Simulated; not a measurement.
Rows from a G0W0 calculation on SbAsO3 (layers cut from the bulk crystal) (G0W0 on PBEsol, plane waves, PAW; PAW set soft_1; 2×4×1 mesh, 581 empty bands, screening to 50 eV, PAW set soft_1 files), in eV. Spin-orbit coupling is left out.

```tsv
row	k	band	start	Σx	Σc at the solution	Vxc
A	(-0.500, -0.500, 0.000)	c1	-2.075	-10.020	-2.875	-14.173
B	(-0.500, -0.500, 0.000)	v1	-6.041	-21.848	2.855	-18.306
C	(-0.500, 0.000, 0.000)	c1	-1.680	-9.341	-3.028	-13.694
D	(-0.500, -0.500, 0.000)	v2	-6.260	-20.843	2.564	-17.546
E	(-0.500, 0.000, 0.000)	v1	-5.996	-22.309	2.934	-18.690
F	(-0.500, -0.500, 0.000)	c2	-1.812	-10.029	-2.826	-14.125
```

Question: Give the quasiparticle energies and the shift of each level.

The quasiparticle equation reads E = start + Σx + Σc(E) − Vxc.

```tsv
row	E (eV)	shift (eV)
A	-0.796	+1.278
B	-6.727	−0.686
C	-0.354	+1.325
D	-6.993	−0.733
E	-6.681	−0.684
F	-0.542	+1.270
```

Limits: not at the basis limit; coarse mesh for a sheet; no spin-orbit coupling.

Measured cost: 6.4 min on 4 threads of Arm Neoverse V2, shared host (G0W0, PBEsol, SbAsO3, 10 atoms, k-mesh 2×4×1, cutoff 420 eV, 581 empty bands, screening cutoff 50 eV, contour deformation).

[Paths, hosts, dates, memory and timing lines, banners, echoed tables and standing remarks are left out of the program output.]

[Logs are printed without paths, hosts, clocks, repeated set-up lines and the standing remarks that a program may print on its own settings, such as how far it seeks lower states.]

[Runs of the session that timed out or met a known fault of the program may be left out.]

[Cells called generated may have been cut or substituted from an entry of the Crystallography Open Database or the Materials Project.]

[Hosts, paths, dates, database ids (printed as entryN), source tags and the programs' standing remarks are cut or masked in the printed files.]
